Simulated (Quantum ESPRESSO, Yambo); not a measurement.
# Excitons of FeS2 (Marcasite) on ever denser meshes, part 3 of 4

How far does the k mesh set the exciton binding of FeS2 (Marcasite)?

Quantum ESPRESSO 7.5 and Yambo 5.3.0; PBE and many-body steps on it, plane waves. Known limits of the many-body steps: not at the basis limit; no spin polarisation; d states lean on the start; coarse k mesh; bindings not settled in the k mesh.

So far. Step 10 (Finite momentum (q 3)): The lowest state lies at 1.245 eV.

### 12. One G vector in the direct term

Level of this step: Bethe-Salpeter equation on PBE with a scissors shift, plane waves, norm-conserving pseudopotentials (Yambo).

The input, bse10.in:

```
optics
bss
bse
em1s
dipoles
rim_cut
RandQpts= 1000000
RandGvec= 1 RL
Chimod= "HARTREE"
BSKmod= "SEX"
BSEmod= "resonant"
BSSmod= "d"
BSENGexx= 30 Ry
BSENGBlk= 1 RL
% BSEQptR
 1 | 1 |
%
% BSEBands
 23 | 34 |
%
% BEnRange
 0 | 4 | eV
%
% BDmRange
 0.1 | 0.1 | eV
%
BEnSteps= 81
% BLongDir
 1 | 0 | 0 |
%
% BndsRnXs
 1 | 114 |
%
NGsBlkXs= 6 Ry
% LongDrXs
 1 | 1 | 1 |
%
% KfnQP_E
 0.237 | 1.0 | 1.0 |
%
WRbsWF
```

On the command line:

```console
> OMP_NUM_THREADS=2 mpirun -n 4 yambo -F bse10.in -J bse10,bse3_W -C bse10 > bse10.log
```

Output:

```text
 Yambo, version 5.3.0

 [02] CORE Variables Setup
 =========================

  [... cell, symmetries and grids as in the set-up ...]

  [02.05] Energies & Occupations
  ==============================

  [X] === General ===
  [X] Electronic Temperature                        :  0.000000  0.000000 [eV K]
  [X] Bosonic    Temperature                        :  0.000000  0.000000 [eV K]
  [X] Finite Temperature mode                       : no
  [X] El. density                                   :  0.68588E+24 [cm-3]
  [X] Fermi Level                                   :  12.47076 [eV]

  [X] === Gaps and Widths ===
  [X] Conduction Band Min                           :  0.823728 [eV]
  [X] Valence Band Max                              :  0.000000 [eV]
  [X] Filled Bands                                  :  28
  [X] Empty Bands                                   :   29  213
  [X] Direct Gap                                    :  1.173993 [eV]
  [X] Direct Gap localized at k                     :   6
  [X] Indirect Gap                                  :  0.823728 [eV]
  [X] Indirect Gap between kpts                     :   8   6
  [X] Last valence band width                       :  0.892722 [eV]
  [X] 1st conduction band width                     :  0.974201 [eV]

 [03] Transferred momenta grid and indexing
 ==========================================

 IBZ Q-points                                      :  18
 BZ  Q-points                                      :   32

 K/Q-points units:
 rlu = crystal or reduced units; cc = cartesian coordinates; iku = interal k-units

 Q [ 1]         [rlu]:  0.000000  0.000000  0.000000
 Q [ 2]         [rlu]:  0.000000  0.000000  0.250000
 Q [ 3]         [rlu]:  0.000000  0.000000 -0.500000
[...]
[K+QP] === Gaps and Widths ===
  [K+QP] Conduction Band Min                        :  1.060728 [eV]
  [K+QP] Valence Band Max                           :  0.000000 [eV]
  [K+QP] Filled Bands                               :  28
  [K+QP] Empty Bands                                :   29  213
  [K+QP] Direct Gap                                 :  1.410993 [eV]
  [K+QP] Direct Gap localized at k                  :   6
  [K+QP] Indirect Gap                               :  1.060728 [eV]
  [K+QP] Indirect Gap between kpts                  :   8   6
  [K+QP] Last valence band width                    :  0.892722 [eV]
  [K+QP] 1st conduction band width                  :  0.974201 [eV]

  [coarse-grid] Minimum Bare Gap        [ev]:  0.823728
  [coarse-grid] Minimum Gap Correction  [ev]:  0.237000

  Eqp @ K [ 1]
  -86.62315 -86.62295 -52.80718 -52.80638 -52.68056 -52.68037 -52.64576 -52.64490
  -16.64558 -14.24393 -12.54335 -11.80810  -7.59171  -6.09375  -5.47702  -4.88609
  -4.082070 -4.007271 -3.767010 -3.607850 -3.271945 -1.371178 -1.362309 -1.106646
[...]
Eqp @ K [ 2]
[...]
Eqp @ K [ 3]
[...]
Eqp @ K [ 8]
[...]
Eqp @ K [ 9]
[...]
[... 49 further rows ...]
    9.22861   9.22862  12.66651  12.66651  14.67240  14.67240  15.22894  15.22895
   15.25659  15.25659  17.06381  17.06381  17.17265  17.17266  18.25329  18.25330

 [06] Dipoles
 ============

  [06.01] Setup: observables and procedures
  =========================================

  [WARNING] [r,Vnl^pseudo] included in position and velocity dipoles.

  [WARNING] In case H contains other non local terms, these are neglected

 [07] Static Dielectric Matrix
 =============================

    [08.01.05.02] Main kernel loop
    ==============================

    [08.01.05.03] Wave-Function Phases
    ==================================

    [BSE] WF phases found       :  62.50000 [o/o]

   [08.01.06] BSE solver(s) @q1
   ============================

   [08.01.07] Diago Solver @q1
   ===========================

 [11] Game Over & Game summary
```

The run ended normally, though the input holds a fault or crude settings.

The fault put into this input: one G vector in the direct term.

### 13. Empty states on the mesh, 4×4×4 mesh, 74 bands

This step: Quantum ESPRESSO 7.5; DFT, PBE, plane waves, norm-conserving pseudopotentials.

The input, pw.in:

```
&control
  calculation = 'nscf'
  prefix = 'x'
  outdir = 'o'
  pseudo_dir = 'pseudo'
/
&system
  ibrav = 0
  nat = 6
  ntyp = 2
  ecutwfc = 82.0
  nbnd = 74
  force_symmorphic = .true.
/
&electrons
  conv_thr = 1e-9
  electron_maxstep = 80
  diago_full_acc = .true.
  diago_thr_init = 5e-6
/
ATOMIC_SPECIES
  Fe 55.845 Fe.upf
  S 32.06 S.upf
CELL_PARAMETERS angstrom
  4.4446000000 0.0000000000 0.0000000000
  0.0000000000 5.4246000000 0.0000000000
  0.0000000000 0.0000000000 3.3864000000
ATOMIC_POSITIONS crystal
  Fe 0.0000000000 0.0000000000 0.0000000000
  Fe 0.5000000000 0.5000000000 0.5000000000
  S 0.2068873212 0.3748331650 0.0000000000
  S 0.7931126788 0.6251668350 0.0000000000
  S 0.7068873212 0.1251668350 0.5000000000
  S 0.2931126787 0.8748331650 0.5000000000
K_POINTS automatic
  4 4 4 0 0 0
```

On the command line:

```console
> OMP_NUM_THREADS=1 mpirun -n 8 pw.x -nk 4 -in pw.in > pw.out
```

Output:

```text
[banner, memory and clock lines left out]
Program PWSCF v.7.5 starts

     Atomic positions and unit cell read from directory:
     o/x.save/

     Message from routine setup:
     using ibrav=0 with symmetry is DISCOURAGED, use correct ibrav instead

     bravais-lattice index     =            0
     lattice parameter (alat)  =       8.3991  a.u.
     unit-cell volume          =     550.9793 (a.u.)^3
     number of atoms/cell      =            6
     number of atomic types    =            2
     number of electrons       =        56.00
[...]
42.1440  42.5127

          k = 0.0000 0.0000 0.3281 (  6898 PWs)   bands (ev):

[...]
40.2406  40.8080

          k = 0.0000 0.0000-0.6562 (  6922 PWs)   bands (ev):

[...]
32.3058  32.3058  32.3238  32.3238  34.9110  34.9110  36.0558  36.0558
    37.1029  37.1029  37.4359  37.4359  38.6896  38.6896  39.3333  39.3333
    40.9282  40.9282

          k = 0.0000 0.2048 0.0000 (  6908 PWs)   bands (ev):

     [... further k-points ...]

     highest occupied, lowest unoccupied level (ev):    12.4708   13.2945

     XML data file, pseudopotentials, collected wavefunctions
```

Elapsed: 22 s, on 8 MPI ranks; peak memory 0.58 GiB.

This step gave:

```
gap                                                           : 0.8237 eV
k of the valence top                                          : 0.25, 0, 0.25
k of the conduction bottom                                    : 0, -0.5, -0.5
least direct gap                                              : 1.135 eV
k points computed                                             : 30
lowest point of the top converged band, above the valence top : 27.33 eV
```

On this mesh the gap is 0.824 eV.

### 14. Conversion and set-up

This step: Yambo 5.3.0; conversion and set-up on PBE, plane waves, norm-conserving pseudopotentials.

On the command line:

```console
> (cd o/x.save; p2y > p2y.log; mv SAVE ../..); yambo > setup.log
```

Output:

```text
 Yambo, version 5.3.0

 [02] CORE Variables Setup
 =========================

  [02.01] Unit cells
  ==================

  Cell kind             :  Unknown
  Atoms in the cell     :  Fe  S
  number of Fe atoms    :  2
  number of S  atoms    :   4

  List of atomic masses
  Mass of Fe    :  55.84500
  Mass of S     :  32.06000

  List of atomic coordinates    : [cc]
  Fe1       :  0.000000  0.000000  0.000000  order 1
  Fe2       :  4.199538  5.125504  3.199684  order 2
  S1       :  1.737662  3.842418  0.000000  order 3
  S2       :  6.661414  6.408590  0.000000  order 4
[...]
K/Q-points units:
 rlu = crystal or reduced units; cc = cartesian coordinates; iku = interal k-units

 Q [ 1]         [rlu]:  0.000000  0.000000  0.000000
 Q [ 2]         [rlu]:  0.000000  0.000000  0.250000
 Q [ 3]         [rlu]:  0.000000  0.000000 -0.500000
[...]
Q [ 8]         [rlu]:  0.000000 -0.500000  0.250000
 Q [ 9]         [rlu]:  0.000000 -0.500000 -0.500000
 Q [10]         [rlu]:  0.250000  0.000000  0.000000
     [... 18 further rows ...]
 Q [29]         [rlu]: -0.250000  0.250000 -0.250000
 Q [30]         [rlu]: -0.250000  0.250000  0.500000

  [03.01] X indexes
  =================

   [03.01.01] Sigma indexes
   ========================

 [06] Game Over & Game summary
```

### 15. k mesh (4×4×4)

This step: Bethe-Salpeter equation on PBE with a scissors shift, plane waves, norm-conserving pseudopotentials.

The input, bse12.in:

```
optics
bss
bse
em1s
dipoles
rim_cut
RandQpts= 1000000
RandGvec= 1 RL
Chimod= "HARTREE"
BSKmod= "SEX"
BSEmod= "resonant"
BSSmod= "d"
BSENGexx= 30 Ry
BSENGBlk= 4 Ry
% BSEQptR
 1 | 1 |
%
% BSEBands
 19 | 34 |
%
% BEnRange
 0 | 5 | eV
%
% BDmRange
 0.1 | 0.1 | eV
%
BEnSteps= 101
% BLongDir
 1 | 0 | 0 |
%
% BndsRnXs
 1 | 74 |
%
NGsBlkXs= 4 Ry
% LongDrXs
 1 | 1 | 1 |
%
% KfnQP_E
 0.237 | 1.0 | 1.0 |
%
WRbsWF
```

On the command line:

```console
> OMP_NUM_THREADS=2 mpirun -n 4 yambo -F bse12.in -J bse12 -C bse12 > bse12.log
```

Output:

```text
 Yambo, version 5.3.0

 [02] CORE Variables Setup
 =========================

  [... cell, symmetries and grids as in the set-up ...]

  [02.05] Energies & Occupations
  ==============================

  [X] === General ===
  [X] Electronic Temperature                        :  0.000000  0.000000 [eV K]
  [X] Bosonic    Temperature                        :  0.000000  0.000000 [eV K]
  [X] Finite Temperature mode                       : no
  [X] El. density                                   :  0.68588E+24 [cm-3]
[...]
[08.01.04] Independent Particles properties @q1
   ===============================================

   ==========================================================

   [BSE] Exchange components :  1541
   [BSE] Correlation components :    79   341

    [08.01.05.01] Screened interaction header I/O
    =============================================

    [08.01.05.02] Main kernel loop
    ==============================

    [08.01.05.03] Wave-Function Phases
    ==================================

    [BSE] WF phases found       :  70.83333 [o/o]

   [08.01.06] BSE solver(s) @q1
   ============================

   [08.01.07] Diago Solver @q1
   ===========================

 [11] Game Over & Game summary
```

Numbers from this step:

```
transitions in the window                                      : 3840
direct gap of the transition levels                            : 1.372 eV
lowest state                                                   : 1.244 eV
first strong exciton (over a fiftieth of the strongest listed) : 1.272 eV
binding of the lowest state below the direct gap               : 0.1281 eV
Coulomb term of one mesh cell                                  : 0.1116 eV
```

The binding is 1.1 times the screened Coulomb term of one mesh cell (0.11 eV), so it is not shown settled.

The lowest state lies at 1.244 eV, 0.128 eV under the direct gap.

The window of bands is narrower than in the first exciton run, so this row is not like for like with it.

### 16. Empty states on the mesh, 4×4×6 mesh, 74 bands

This step: Quantum ESPRESSO 7.5; DFT, PBE, plane waves, norm-conserving pseudopotentials.

pw.in: that of step 13 with these lines changed.

```diff
@@ -35,2 +35,2 @@
 K_POINTS automatic
-  4 4 4 0 0 0
+  4 4 6 0 0 0
```

On the command line:

```console
> OMP_NUM_THREADS=1 mpirun -n 8 pw.x -nk 4 -in pw.in > pw.out
```

Output:

```text
[banner, memory and clock lines left out]
Program PWSCF v.7.5 starts

     Atomic positions and unit cell read from directory:
     o/x.save/

     Message from routine setup:
     using ibrav=0 with symmetry is DISCOURAGED, use correct ibrav instead

     bravais-lattice index     =            0
     lattice parameter (alat)  =       8.3991  a.u.
     unit-cell volume          =     550.9793 (a.u.)^3
     number of atoms/cell      =            6
     number of atomic types    =            2
     number of electrons       =        56.00
[...]
42.1440  42.5127

          k = 0.0000 0.0000 0.2187 (  6889 PWs)   bands (ev):

[...]
41.9190  41.9197

          k = 0.0000 0.0000 0.4375 (  6904 PWs)   bands (ev):

[...]
33.2431  33.7380  33.7473  34.0985  34.3393  34.6400  35.2898  36.2205
    36.4226  36.4543  36.6557  37.4919  37.7175  38.8609  39.0903  39.6244
    39.6992  40.7329

          k = 0.0000 0.0000-0.6562 (  6922 PWs)   bands (ev):

     [... further k-points ...]

     highest occupied, lowest unoccupied level (ev):    12.4527   13.2945

     XML data file, pseudopotentials, collected wavefunctions
```

It took 27 s on 8 MPI ranks; peak memory 0.58 GiB.

Numbers from this step:

```yaml
gap: 0.8418 eV
k_of_the_valence_top: 0.25, 0, 0.1667
k_of_the_conduction_bottom: 0, -0.5, -0.5
least_direct_gap: 1.132 eV
k_points_computed: 40
lowest_point_of_the_top_converged_band_above_the_valence_top: 27.54 eV
```

On this mesh the gap is 0.842 eV.

### 17. Conversion and set-up

This step: Yambo 5.3.0; conversion and set-up on PBE, plane waves, norm-conserving pseudopotentials.

On the command line:

```console
> (cd o/x.save; p2y > p2y.log; mv SAVE ../..); yambo > setup.log
```

Output:

```text
 Yambo, version 5.3.0

 [02] CORE Variables Setup
 =========================

  [02.01] Unit cells
  ==================

  Cell kind             :  Unknown
  Atoms in the cell     :  Fe  S
  number of Fe atoms    :  2
  number of S  atoms    :   4

  List of atomic masses
  Mass of Fe    :  55.84500
  Mass of S     :  32.06000

  List of atomic coordinates    : [cc]
  Fe1       :  0.000000  0.000000  0.000000  order 1
  Fe2       :  4.199538  5.125504  3.199684  order 2
  S1       :  1.737662  3.842418  0.000000  order 3
  S2       :  6.661414  6.408590  0.000000  order 4
[...]
K/Q-points units:
 rlu = crystal or reduced units; cc = cartesian coordinates; iku = interal k-units

 Q [ 1]         [rlu]:  0.000000  0.000000  0.000000
 Q [ 2]         [rlu]:  0.000000  0.000000  0.166667
 Q [ 3]         [rlu]:  0.000000  0.000000  0.333333
[...]
Q [ 8]         [rlu]:  0.000000  0.250000 -0.500000
 Q [ 9]         [rlu]:  0.000000 -0.500000  0.000000
 Q [10]         [rlu]:  0.000000 -0.500000  0.166667
     [... 28 further rows ...]
 Q [39]         [rlu]: -0.250000  0.250000 -0.333333
 Q [40]         [rlu]: -0.250000  0.250000  0.500000

  [03.01] X indexes
  =================

   [03.01.01] Sigma indexes
   ========================

 [06] Game Over & Game summary
```

[end of part 3 of 4]

[Paths, hosts, dates, memory and timing lines, banners, echoed tables and standing remarks are left out of the program output.]

[Logs are printed without paths, hosts, clocks, repeated set-up lines and the standing remarks that a program may print on its own settings, such as how far it seeks lower states.]

[Runs of the session that timed out or met a known fault of the program may be left out.]

[Hosts, paths, dates, database ids (printed as entryN), source tags and the programs' standing remarks are cut or masked in the printed files.]
